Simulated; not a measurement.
**The hydrogen on a lattice site H_F in NaAsF6 (R-3) at charge +1**

How does the lattice of NaAsF6 (R-3) respond to H_F at charge +1, and which states lie at the filling edge? The model is a cell of 64 host atoms with 1 F taken out and 1 H put in.

Main program and level: unnamed code; plane-wave PAW DFT, PBEsol; relaxation and single points of a defect supercell at fixed charge in a uniform background.

### Step 1. The structure

The cell holds 64 atoms: 8 Na, 8 As, 47 F and 1 H. Cell: a = 11.316 Å, b = 11.316 Å, c = 11.316 Å, α = 56.8°, β = 56.8°, γ = 56.8°. It derives from NaAsF6 (space group R-3). Nearest the centre at fractional (0.448, 0.341, 0.605): H12 at 0.00 Å, As58 at 1.75 Å, Na9 at 2.32 Å, F21 at 2.47 Å, F35 at 2.47 Å, F30 at 2.48 Å, F48 at 2.48 Å, F47 at 3.26 Å. The cell carries charge +1.

Coordinates:

```xyz
64
Lattice="5.3804 3.1064 9.4577 -5.3804 3.1064 9.4577 0.0000 -6.2128 9.4577" Properties=species:S:1:pos:R:3 pbc="T T T"
Na    0.0000    0.0000    7.0933
As    0.0000    0.0000    0.0000
F    -1.8469   -0.3999    8.4471
F     0.5771    1.7994    8.4471
F     1.2698   -1.3995    8.4471
F     1.8469    0.3999    5.7396
F    -0.5771   -1.7994    5.7396
F    -1.2698    1.3995    5.7396
Na    0.0000   -3.1064   11.8222
As    0.0000   -3.1064    4.7289
F    -1.8469   -3.5063   13.1759
H     0.5771   -1.3070   13.1759
F     1.2698   -4.5059   13.1759
F     1.8469   -2.7065   10.4684
F    -0.5771   -4.9058   10.4684
F    -1.2698   -1.7069   10.4684
Na   -2.6902    1.5532   11.8222
As   -2.6902    1.5532    4.7289
F    -4.5371    1.1533   13.1759
F    -2.1131    3.3526   13.1759
F    -1.4205    0.1537   13.1759
F    -0.8433    1.9531   10.4684
F    -3.2674   -0.2462   10.4684
F    -3.9600    2.9527   10.4684
Na   -2.6902   -1.5532   16.5510
As   -2.6902   -1.5532    9.4577
F    -4.5371   -1.9531   17.9048
F    -2.1131    0.2462   17.9048
F    -1.4205   -2.9527   17.9048
F    -0.8433   -1.1533   15.1973
F    -3.2674   -3.3526   15.1973
F    -3.9600   -0.1537   15.1973
Na    2.6902    1.5532   11.8222
As    2.6902    1.5532    4.7289
F     0.8433    1.1533   13.1759
F     3.2674    3.3526   13.1759
F     3.9600    0.1537   13.1759
F     4.5371    1.9531   10.4684
F     2.1131   -0.2462   10.4684
F     1.4205    2.9527   10.4684
Na    2.6902   -1.5532   16.5510
As    2.6902   -1.5532    9.4577
F     0.8433   -1.9531   17.9048
F     3.2674    0.2462   17.9048
F     3.9600   -2.9527   17.9048
F     4.5371   -1.1533   15.1973
F     2.1131   -3.3526   15.1973
F     1.4205   -0.1537   15.1973
Na    0.0000    3.1064   16.5510
As    0.0000    3.1064    9.4577
F    -1.8469    2.7065   17.9048
F     0.5771    4.9058   17.9048
F     1.2698    1.7069   17.9048
F     1.8469    3.5063   15.1973
F    -0.5771    1.3070   15.1973
F    -1.2698    4.5059   15.1973
Na    0.0000    0.0000   21.2799
As    0.0000    0.0000   14.1866
F    -1.8469   -0.3999   22.6337
F     0.5771    1.7994   22.6337
F     1.2698   -1.3995   22.6337
F     1.8469    0.3999   19.9262
F    -0.5771   -1.7994   19.9262
F    -1.2698    1.3995   19.9262
```

The host's dielectric constants go in as inputs: 1.84 for the electrons alone, (3.75, 3.75, 3.97) with the ions, from a response run on this crystal (DFPT, PBEsol) at that run's own cell.

The cell's shortest repeat is 10.8 Å.

Spin is on, and the cell's moment is fixed at 1 μB.

### Step 2. Relaxation, PBEsol

Each atom starts 0.05 Å or so off its site in a random direction. Forces are taken at one point at (¼, ¼, ¼). The cell holds 1 electron fewer than the neutral one, with a uniform background that keeps it neutral on the whole. The electron count is odd, so at least one spin is unpaired; this run locks the moment at 1 μB.

A first try with fixed occupations did not converge (80 cycles in all, 2.8 min). This run has a Fermi–Dirac width of 0.01 eV.

File qp1_M1.relax_smeared/input.yaml:

```yaml
crystal:
  lattice:
    - [2.69022028, 1.5531994, 4.72887129]
    - [-2.69022028, 1.5531994, 4.72887129]
    - [0.0, -3.10639881, 4.72887129]
  atoms:
    - { symbol: Na, position: [0.5, 0.5, 0.5] }
    - { symbol: As, position: [0.0, 0.0, 0.0] }
    - { symbol: F, position: [0.20925156, 0.895778, 0.68124526] }
    - { symbol: F, position: [0.895778, 0.68124526, 0.20925156] }
    - { symbol: F, position: [0.68124526, 0.20925156, 0.895778] }
    - { symbol: F, position: [0.79074844, 0.104222, 0.31875474] }
    - { symbol: F, position: [0.104222, 0.31875474, 0.79074844] }
    - { symbol: F, position: [0.31875474, 0.79074844, 0.104222] }
  supercell: [2, 2, 2]
  defects: [{ substitution: { at: 11, symbol: H } }]
total_charge: 1
basis:
  ecutwfc: 420
  xc_grid: 2
hamiltonian:
  xc: pbesol
kpoints:
  mp_grid: { grid: [1, 1, 1], shift: [0.25, 0.25, 0.25] }
magnetization:
  spin_polarized: true
  initial_magnetization: 1
  spin_locking: { lock_magnetization: hard }
scf:
  occupations: { method: fermi_dirac, width: 0.01 }
  max_iter: 80
output:
  forces: true
  charged_corrections: { epsilon: 1.84, static_epsilon: [3.75, 3.75, 3.97] }
relax:
  f_tol: 0.02
  max_steps: 80
  random_displacement: { amplitude: 0.05, seed: 2466 }
checkpoint:
  write: "../qp1_M1.relax_smeared.run"
  compress: false
  write_wavefunctions: true
  write_every: 100000
```

The run is started by

```console
dft run input.yaml --threads 4 --pin off --max-ram 7536MiB --backend cpu --events-out ev --progress --plain --runs-dir out
```

Numbers of over 12 decimals in the logs are rounded to 6 here.

Output:

```text
[... repeated set-up lines and file paths are left out, and long positions are rounded to six places ...]
Engine: dft, aarch64-unknown-linux-gnu
Pseudopotentials: kind: paw
Pseudopotential: Na, paw, valence charge 9, recommended cutoff 420 eV (normal), Na.paw
Pseudopotential: As, paw, valence charge 15, recommended cutoff 420 eV (normal), As.paw
Pseudopotential: F, paw, valence charge 7, recommended cutoff 420 eV (normal), F.paw
Pseudopotential: H, paw, valence charge 1, recommended cutoff 420 eV (normal), H.paw
Functional definition: PBEsol
  exchange = pbesol_x
  correlation = pbesol_c
Crystal: 64 atoms, lattice volume = 948.449 Å³
Basis set: ecut = 420 eV, 18487 PW (Γ), exchange–correlation on 160×160×160 points (8 copies of the dense FFT grid, shifted against one another)
Bands: 325, of which v1, the nominal top of the filled ones, is band 261 counted from 1 (260 counted from 0)
Symmetry: 1 space group operations
k-points: 1
Non-local potential: Na, projectors of the file, l = 0: 3, l = 1: 2, l = 2: 1
Non-local potential: As, projectors of the file, l = 0: 2, l = 1: 2, l = 2: 3, l = 3: 1
Non-local potential: F, projectors of the file, l = 0: 2, l = 1: 2, l = 2: 1
Non-local potential: H, projectors of the file, l = 0: 2, l = 1: 1
PAW form: soft (Blöchl's): semilocal exchange-correlation on the pseudo side does not see the compensation charge
PAW frozen core: Na, regenerated for the run's functional, and the local potential with it (the file was generated under x = pbe(κ = 0.804, μ = 0.219515), c = pbe(β = 0.066725))
PAW frozen core: As, regenerated for the run's functional, and the local potential with it (the file was generated under x = pbe(κ = 0.804, μ = 0.219515), c = pbe(β = 0.066725))
PAW frozen core: F, regenerated for the run's functional, and the local potential with it (the file was generated under x = pbe(κ = 0.804, μ = 0.219515), c = pbe(β = 0.066725))
PAW one-centre angular grid: Na, 110 points (default); XC on 64 Gauss nodes
PAW one-centre angular grid: As, 590 points (default); XC on 64 Gauss nodes
PAW one-centre angular grid: F, 110 points (default); XC on 64 Gauss nodes
PAW one-centre angular grid: H, 110 points (default); XC on 64 Gauss nodes
Initial density: superposition of atomic densities (chi_scale 0.1, normalization cell, long waves kept (reshape's long-wave potential 0.31 eV rms))
Starting moments: Σ|m| = 1 μB on 64 of 64 sites
Initial wavefunctions: pseudopotential atomic-orbital guess
Functional: x = pbesol(κ = 0.804, μ = 0.123457), c = pbesol(β = 0.046)
SCF iter   1: F=—  HF=-87995.708057 eV  |F-HF|=—  |Δ(HF+E_count)|=         —  Δρ=5.18e-2 (↑4.85e-2 ↓5.18e-2)  dr2=6.10e1  dr2_m=4.93e-1  M=1.000 μB ∫|m|=1.077 μB  β_m=0.30  ethr=3.10e-3  ⟨swp⟩=5.0  Hψ=2324  notcnv=0  defer=48
preconditioner: auto → Resta (q_TF=auto, 2.469 Å⁻¹)  ε∞=2.6  [insulator: Δε(μ)=0.035 eV  Ē_g=19.500 eV  σ=0.010 eV  W_gap=0.70  n_scr=246 (ndim 8)  ℏωp=24.7 eV  f_vac=0.244  D(μ)=27.36/eV (n_scr^D=174)  ε∞_Penn≈2.6]
spin=Collinear: Resta preconditioning applied to the charge; magnetization (m = ρ↑ − ρ↓) channel mixes plain (no charge-response kernel on spin).
SCF iter   2: F=—  HF=-87978.598531 eV  |F-HF|=—  |Δ(HF+E_count)|=    1.71e1  Δρ=3.37e-2 (↑3.08e-2 ↓3.37e-2)  dr2=2.75e1  dr2_m=2.77e-1  M=1.000 μB ∫|m|=1.090 μB  β_m=0.49  ethr=3.10e-3  ⟨swp⟩=3.0  Hψ=1288  notcnv=0  defer=112
SCF iter   3: F=—  HF=-87969.374390 eV  |F-HF|=—  |Δ(HF+E_count)|=    9.22e0  Δρ=3.73e-2 (↑1.52e-2 ↓3.73e-2)  dr2=2.15e1  dr2_m=1.67e0  M=1.000 μB ∫|m|=1.173 μB  β_m=0.43  ethr=3.10e-3  ⟨swp⟩=3.0  Hψ=1302  notcnv=0  defer=112
SCF iter   4: F=—  HF=-87966.275901 eV  |F-HF|=—  |Δ(HF+E_count)|=    3.10e0  Δρ=1.72e-2 (↑6.13e-3 ↓1.72e-2)  dr2=5.42e0  dr2_m=4.92e-1  M=1.000 μB ∫|m|=1.171 μB  β_m=0.46  ethr=3.10e-3  ⟨swp⟩=3.0  Hψ=1177  notcnv=0  defer=112
SCF iter   5: F=—  HF=-87965.056668 eV  |F-HF|=—  |Δ(HF+E_count)|=    1.22e0  Δρ=9.84e-3 (↑4.13e-3 ↓9.84e-3)  dr2=2.03e0  dr2_m=2.37e-1  M=1.000 μB ∫|m|=1.135 μB  β_m=0.73  ethr=1.04e-3  ⟨swp⟩=2.0  Hψ=808  notcnv=0  defer=112
SCF iter   6: F=—  HF=-87965.337451 eV  |F-HF|=—  |Δ(HF+E_count)|=   2.81e-1  Δρ=2.30e-2 (↑3.71e-3 ↓2.30e-2)  dr2=7.48e0  dr2_m=1.02e0  M=1.000 μB ∫|m|=1.242 μB  β_m=0.53  ethr=3.90e-4  ⟨swp⟩=3.0  Hψ=1125  notcnv=0  defer=112  recentre
SCF iter   7: F=—  HF=-87964.863857 eV  |F-HF|=—  |Δ(HF+E_count)|=   4.74e-1  Δρ=1.46e-2 (↑2.21e-3 ↓1.46e-2)  dr2=3.20e0  dr2_m=4.47e-1  M=1.000 μB ∫|m|=1.213 μB  β_m=0.54  ethr=3.90e-4  ⟨swp⟩=3.0  Hψ=1163  notcnv=0  defer=112
SCF iter   8: F=—  HF=-87964.730743 eV  |F-HF|=—  |Δ(HF+E_count)|=   1.33e-1  Δρ=1.47e-2 (↑2.07e-3 ↓1.47e-2)  dr2=3.48e0  dr2_m=4.59e-1  M=1.000 μB ∫|m|=1.194 μB  β_m=0.57  ethr=3.90e-4  ⟨swp⟩=2.0  Hψ=636  notcnv=0  defer=112
SCF iter   9: F=—  HF=-87964.674358 eV  |F-HF|=—  |Δ(HF+E_count)|=   5.64e-2  Δρ=5.64e-3 (↑2.06e-3 ↓5.64e-3)  dr2=5.01e-1  dr2_m=4.46e-2  M=1.000 μB ∫|m|=1.090 μB  β_m=0.48  ethr=3.90e-4  ⟨swp⟩=2.0  Hψ=805  notcnv=0  defer=112
SCF iter  10: F=—  HF=-87964.617121 eV  |F-HF|=—  |Δ(HF+E_count)|=   5.72e-2  Δρ=6.07e-3 (↑8.64e-4 ↓6.07e-3)  dr2=4.28e-1  dr2_m=7.51e-2  M=1.000 μB ∫|m|=1.092 μB  β_m=0.48  ethr=9.62e-5  ⟨swp⟩=2.0  Hψ=944  notcnv=0  defer=112
SCF iter  11: F=—  HF=-87964.635041 eV  |F-HF|=—  |Δ(HF+E_count)|=   1.79e-2  Δρ=8.96e-3 (↑9.19e-4 ↓8.96e-3)  dr2=1.16e0  dr2_m=1.59e-1  M=1.000 μB ∫|m|=1.108 μB  β_m=0.34  ethr=8.22e-5  ⟨swp⟩=2.0  Hψ=783  notcnv=0  defer=112  recentre
SCF iter  12: F=—  HF=-87964.636208 eV  |F-HF|=—  |Δ(HF+E_count)|=   1.17e-3  Δρ=5.71e-3 (↑4.98e-4 ↓5.71e-3)  dr2=6.80e-1  dr2_m=6.90e-2  M=1.000 μB ∫|m|=1.099 μB  β_m=0.32  ethr=8.22e-5  ⟨swp⟩=2.0  Hψ=634  notcnv=0  defer=112
SCF iter  13: F=—  HF=-87964.632578 eV  |F-HF|=—  |Δ(HF+E_count)|=   3.63e-3  Δρ=1.29e-2 (↑3.49e-4 ↓1.29e-2)  dr2=2.18e0  dr2_m=3.58e-1  M=1.000 μB ∫|m|=1.144 μB  β_m=0.19  ethr=8.22e-5  ⟨swp⟩=2.0  Hψ=578  notcnv=0  defer=112  recentre
SCF iter  14: F=—  HF=-87964.621984 eV  |F-HF|=—  |Δ(HF+E_count)|=   1.06e-2  Δρ=5.31e-3 (↑4.06e-4 ↓5.31e-3)  dr2=5.80e-1  dr2_m=6.06e-2  M=1.000 μB ∫|m|=1.094 μB  β_m=0.23  ethr=8.22e-5  ⟨swp⟩=2.0  Hψ=758  notcnv=0  defer=112
SCF iter  15: F=—  HF=-87964.607197 eV  |F-HF|=—  |Δ(HF+E_count)|=   1.48e-2  Δρ=6.23e-3 (↑3.51e-4 ↓6.23e-3)  dr2=4.04e-1  dr2_m=8.36e-2  M=1.000 μB ∫|m|=1.090 μB  β_m=0.31  ethr=8.22e-5  ⟨swp⟩=2.0  Hψ=546  notcnv=0  defer=112
SCF iter  16: F=—  HF=-87964.594874 eV  |F-HF|=—  |Δ(HF+E_count)|=   1.23e-2  Δρ=2.48e-3 (↑3.62e-4 ↓2.48e-3)  dr2=6.21e-2  dr2_m=1.46e-2  M=1.000 μB ∫|m|=1.073 μB  β_m=0.25  ethr=7.76e-5  ⟨swp⟩=2.0  Hψ=542  notcnv=0  defer=112
[...]
relax step  41: F+E_penalty+E_count = -87968.75561122 eV  Δ(F+E_penalty+E_count) = +2.486e-2 eV  max|allowed force component| = 3.650e-1 eV/Å  Δτ_max = 0.1500 Å  (7 SCF iters, dr2 threshold 3.78e-5 eV, rejected (line search))
relax step  42: F+E_penalty+E_count = -87968.78662506 eV  Δ(F+E_penalty+E_count) = -6.157e-3 eV  max|allowed force component| = 1.309e-1 eV/Å  Δτ_max = 0.0750 Å  (9 SCF iters, accepted)
relax step  43: F+E_penalty+E_count = -87968.79351633 eV  Δ(F+E_penalty+E_count) = -6.891e-3 eV  max|allowed force component| = 3.447e-2 eV/Å  Δτ_max = 0.0425 Å  (7 SCF iters, dr2 threshold 2.84e-6 eV, accepted)
relax step  44: F+E_penalty+E_count = -87968.79434183 eV  Δ(F+E_penalty+E_count) = -8.255e-4 eV  max|allowed force component| = 2.532e-2 eV/Å  Δτ_max = 0.0246 Å  (8 SCF iters, accepted)
relax step  45: F+E_penalty+E_count = -87968.79543998 eV  Δ(F+E_penalty+E_count) = -1.098e-3 eV  max|allowed force component| = 2.106e-2 eV/Å  Δτ_max = 0.0251 Å  (8 SCF iters, accepted)
SCF iter   1: F=—  HF=-87968.797009 eV  |F-HF|=—  |Δ(HF+E_count)|=         —  Δρ=1.11e-3 (↑9.69e-4 ↓1.11e-3)  dr2=8.44e-3  dr2_m=6.00e-4  M=1.000 μB ∫|m|=1.085 μB  β_m=0.30  ethr=1.41e-5  ⟨swp⟩=5.5  Hψ=1722  notcnv=0  defer=113
SCF iter   2: F=—  HF=-87968.796129 eV  |F-HF|=—  |Δ(HF+E_count)|=   8.81e-4  Δρ=7.63e-4 (↑6.66e-4 ↓7.63e-4)  dr2=3.95e-3  dr2_m=3.07e-4  M=1.000 μB ∫|m|=1.085 μB  β_m=0.62  ethr=1.62e-6  ⟨swp⟩=2.0  Hψ=750  notcnv=0  defer=113
SCF iter   3: F=—  HF=-87968.795652 eV  |F-HF|=—  |Δ(HF+E_count)|=   4.76e-4  Δρ=8.83e-5 (↑7.76e-5 ↓8.83e-5)  dr2=1.35e-4  dr2_m=3.23e-6  M=1.000 μB ∫|m|=1.085 μB  β_m=0.59  ethr=7.58e-7  ⟨swp⟩=2.0  Hψ=1037  notcnv=0  defer=113
SCF iter   4: F=—  HF=-87968.795642 eV  |F-HF|=—  |Δ(HF+E_count)|=   1.06e-5  Δρ=3.28e-5 (↑2.78e-5 ↓3.28e-5)  dr2=2.12e-5  dr2_m=4.84e-7  M=1.000 μB ∫|m|=1.085 μB  β_m=0.65  ethr=2.60e-8  ⟨swp⟩=3.0  Hψ=998  notcnv=0  defer=113
SCF iter   5: F=—  HF=-87968.795779 eV  |F-HF|=—  |Δ(HF+E_count)|=   1.37e-4  Δρ=1.04e-5 (↑1.04e-5 ↓1.04e-5)  dr2=3.23e-6  dr2_m=1.74e-8  M=1.000 μB ∫|m|=1.085 μB  β_m=0.65  ethr=4.06e-9  ⟨swp⟩=3.0  Hψ=975  notcnv=0  defer=113
SCF iter   6: F=—  HF=-87968.795779 eV  |F-HF|=—  |Δ(HF+E_count)|=   3.96e-8  Δρ=5.20e-6 (↑4.49e-6 ↓5.20e-6)  dr2=6.10e-7  dr2_m=6.28e-9  M=1.000 μB ∫|m|=1.085 μB  β_m=0.61  ethr=6.19e-10  ⟨swp⟩=3.0  Hψ=1073  notcnv=0  defer=113
SCF iter   7: F=-87968.795779 eV  HF=-87968.795779 eV  |F-HF|=3.86e-8  |Δ(HF+E_count)|=   1.51e-9  Δρ=1.83e-6 (↑1.68e-6 ↓1.83e-6)  dr2=8.64e-8  dr2_m=7.85e-10  M=1.000 μB ∫|m|=1.085 μB  ethr=1.92e-11  ⟨swp⟩=3.0  Hψ=2302  notcnv=0
SCF 46 converged in 7 iterations: F = -87968.795779 eV  dr2 = 8.64e-8
relax step  46: F+E_penalty+E_count = -87968.79577867 eV  Δ(F+E_penalty+E_count) = -3.387e-4 eV  max|allowed force component| = 1.043e-2 eV/Å  Δτ_max = 0.0176 Å  (7 SCF iters, accepted)
NSCF: frozen V_eff on 1 k-points
the band table was solved once a step of the walk had ended and its energy, with any forces and stress, was formed, with the checks that follow a solve (2422 applications of the Hamiltonian). They found nothing against the state; [...]
SCF converged after 7 iterations
Stability checked in part: among states of this total moment the steps that led to this state did not find it unstable. No probe was made; neither looks for a lower state of another moment (fixed_total_moment; see scf.lower_state_search)
Magnetization: 1.0000 μB (261.0000 up, 260.0000 down)
Absolute magnetization: 1.0650 μB (∫|ρ↑−ρ↓|, with the PAW one-centre terms)
Spin contamination: 0.0015 ħ² per cell (⟨S²⟩ above its minimum at these occupations)
Per-site moments (μB) at R_I (Å): [(4.917319193357478e-6, 0.943632), (3.712004473881073e-6, 0.720006), (2.8739438516013168e-5, 0.720474), [... 61 left out ...]
Free energy (F): -87968.795779 eV
Harris-Foulkes:  -87968.795779 eV  (|F-HF|=3.86e-8)
Internal energy: -87968.795779 eV  (E = F + TS)
E sigma→0 (E₀):  -87968.795779 eV
Fermi energy:    1.157999 (↑ 2.624959, ↓ 0.330123) eV
--- Per-component energies (eV) ---
  E_band       = -7502.087865
  E_kinetic    = 11476.899831
  E_local      = -67438.100209  (includes V_loc(G=0)·N_el)
  E_nonlocal   = -884.273361
  E_hartree    = 28390.720088
  E_xc         = -4600.252781
  E_vxc        = -5758.375969  (∫ρ·V_xc dr)
  E_paw        = -25548.810987  (= ΣΔE_a)
  E_vpaw       = -1679.770697  (= ΣTr[D̂ρ^β])
  E_aug_tail   = 0.094424  (compensation charges beyond the density's cutoff)
  E_ewald      = -29375.236568
  E_core_change = 10.163784  (= ΣΔE_core)
  E_smearing   = -0.000000  (= −TS)
  E_closure    = -0.000000  (closes the sum)
  E_deformation_potential = 9.308578  (in the stress; not in F)
  Σ components = -87968.795779   (vs F -87968.795779, Δ=0.00e0)
--- Forces (eV/Å), atoms counted from 1 ---
  atom   1  Na     0.00120663    -0.00015344    -0.00180140
  atom   2  As    -0.00052576     0.00110978    -0.00274301
  [... 6 atoms left out ...]
  atom   9  Na    -0.00045361     0.00030469     0.00041022
  [... 1 atom left out ...]
  atom  11  F      0.00021766    -0.00270902     0.00168444
  atom  12  H      0.00249497     0.00320096    -0.00236483
  atom  13  F      0.00735750    -0.00272174     0.00426632
  [... 7 atoms left out ...]
  atom  21  F      0.00176449     0.00005104     0.00125148
  [... 8 atoms left out ...]
  atom  30  F      0.00273442    -0.00215307     0.00148717
  [... 4 atoms left out ...]
  atom  35  F     -0.00063164     0.00068237    -0.00118165
  [... 11 atoms left out ...]
  atom  47  F      0.00201038     0.00139603     0.00540478
  atom  48  F      0.00117523    -0.00105748     0.00415190
  [... 9 atoms left out ...]
  atom  58  As    -0.00917088     0.00360048     0.00215750
  [... 6 atoms left out ...]
  max |Σ_I F_I| component: 2.03e-4 eV/Å
--- Charged-cell corrections in eV (Makov–Payne, q = +1.000 e, ε = [3.750, 3.750, 3.970]) ---
  F (periodic)     = -87968.795779  (uncorrected; the corrections below are reported, never added to it)
  E_corr1          = +0.553618  (monopole, q²α_M/2ε̄L, of the cell on which ε is isotropic)
  F Makov-Payne    = -87968.242161  (F + E_corr1; no measured alignment; for a localised charge, not one spread in a band: unchecked)
  no potential alignment in this run, which stands beside a crystal: run the host's input off dft write-host-input, and read the two finished runs by dft place-levels (neither reads a slab, a wire or a sheet, whose cell leaves a vacuum)
--- Band table (eV) ---
  k-point 0 ↑: bands = ["-47.7067", "-47.6926", "-47.6132", "-47.5770", [... 317 left out ...] "13.4627", "13.5330", "13.5782", "13.6083"]
  k-point 0 ↓: bands = ["-47.7065", "-47.6926", "-47.6127", "-47.5770", [... 317 left out ...] "13.4759", "13.5506", "13.5899", "13.6200"]
--- Relaxed structure (46 steps of the walk, 43 accepted, 0 SCFs on fresh bases) ---
  F+E_penalty+E_count = -87968.79577867 eV   max|allowed force component| = 1.043e-2 eV/Å
  atoms:
    - { symbol: Na, position: [0.240779, 0.263330, 0.249770] }
    - { symbol: As, position: [-0.005998, -0.012354, 0.013129] }
    [... 6 atoms left out ...]
    - { symbol: Na, position: [0.200983, 0.252340, 0.761385] }
    [... 1 atom left out ...]
    - { symbol: F, position: [0.098727, 0.451090, 0.838473] }
    - { symbol: H, position: [0.447813, 0.346499, 0.798848] }
    - { symbol: F, position: [0.336353, 0.127727, 0.921521] }
    [... 7 atoms left out ...]
    - { symbol: F, position: [0.357913, 0.565776, 0.458648] }
    [... 8 atoms left out ...]
    - { symbol: F, position: [0.402782, 0.448572, 0.732587] }
    [... 4 atoms left out ...]
    - { symbol: F, position: [0.638889, 0.447506, 0.307190] }
    [... 11 atoms left out ...]
    - { symbol: F, position: [0.538323, 0.191597, 0.874495] }
    - { symbol: F, position: [0.696600, 0.355582, 0.543565] }
    [... 9 atoms left out ...]
    - { symbol: As, position: [0.537553, 0.468176, 0.482162] }
    [... 6 atoms left out ...]
```

Elapsed: 23 min, on 4 threads of Arm Neoverse V1, shared host; peak memory 3.6 GiB.

Relaxation path (22 of 46):

```csv
step,energy less that of the first step (eV),largest force component (eV/Å)
1,0.0000,3.8014
3,-1.5562,0.4284
5,-1.7909,0.9185
7,-1.8949,0.1790
10,-1.9743,0.1710
12,-2.1406,0.4705
14,-2.3180,0.5982
16,-2.4554,0.6956
18,-2.5775,0.7894
20,-2.6922,0.8740
22,-2.7969,0.8994
25,-2.9525,0.6570
27,-3.0136,0.4461
29,-3.0939,0.8817
31,-3.3504,0.4838
33,-3.6803,0.8966
35,-3.9598,0.5298
37,-4.1395,0.4401
40,-4.1880,0.3214
42,-4.1942,0.1309
44,-4.2019,0.0253
46,-4.2033,0.0104
```

Relaxation steps 23, 38, 41 were tried and not accepted.

The atoms that moved most (Å, from the sites as typed, ahead of the random displacement, the mean shift of all atoms taken out):

| atom | dx | dy | dz | length |
| --- | --- | --- | --- | --- |
| H12 | -0.036 | -1.188 | 1.885 | 2.228 |
| F30 | 0.593 | -0.752 | -0.223 | 0.984 |
| Na9 | -0.280 | -0.215 | -0.340 | 0.490 |
| F38 | 0.215 | -0.340 | -0.186 | 0.443 |
| F15 | -0.240 | -0.355 | 0.024 | 0.429 |
| F48 | 0.411 | 0.046 | -0.112 | 0.428 |
| As58 | 0.369 | 0.130 | -0.121 | 0.410 |
| F35 | 0.183 | 0.314 | -0.002 | 0.363 |

The largest force component ends at 0.0104 eV/Å, within the tolerance of 0.02 eV/Å. The energy fell by 4.20 eV, counted from the randomly displaced start.

Neighbours of H12 at the end:

```csv
atom,distance (Å)
F30,0.990
F47,1.485
F48,2.713
F13,2.717
As58,2.812
F43,2.823
F8,2.943
As34,2.979
```

Among the bonds that opened: H12–As58 1.75 to 2.81 Å.

Among the atoms that came to bonding distance: H12–F30 0.99 Å (from 2.48).

(Part 1 of 2 ends here.)

[Logs are printed without paths, hosts, clocks, repeated set-up lines and the standing remarks that a program may print on its own settings, such as how far it seeks lower states.]

[Hosts, paths, dates, database ids (printed as entryN), source tags and the programs' standing remarks are cut or masked in the printed files.]

[A defect's name tells the site on which it was built; relaxed atoms can leave that site.]

[For some hosts the program warned that the k-mesh of the response run may be too coarse for force constants and the static dielectric constant; such warnings are not shown here.]
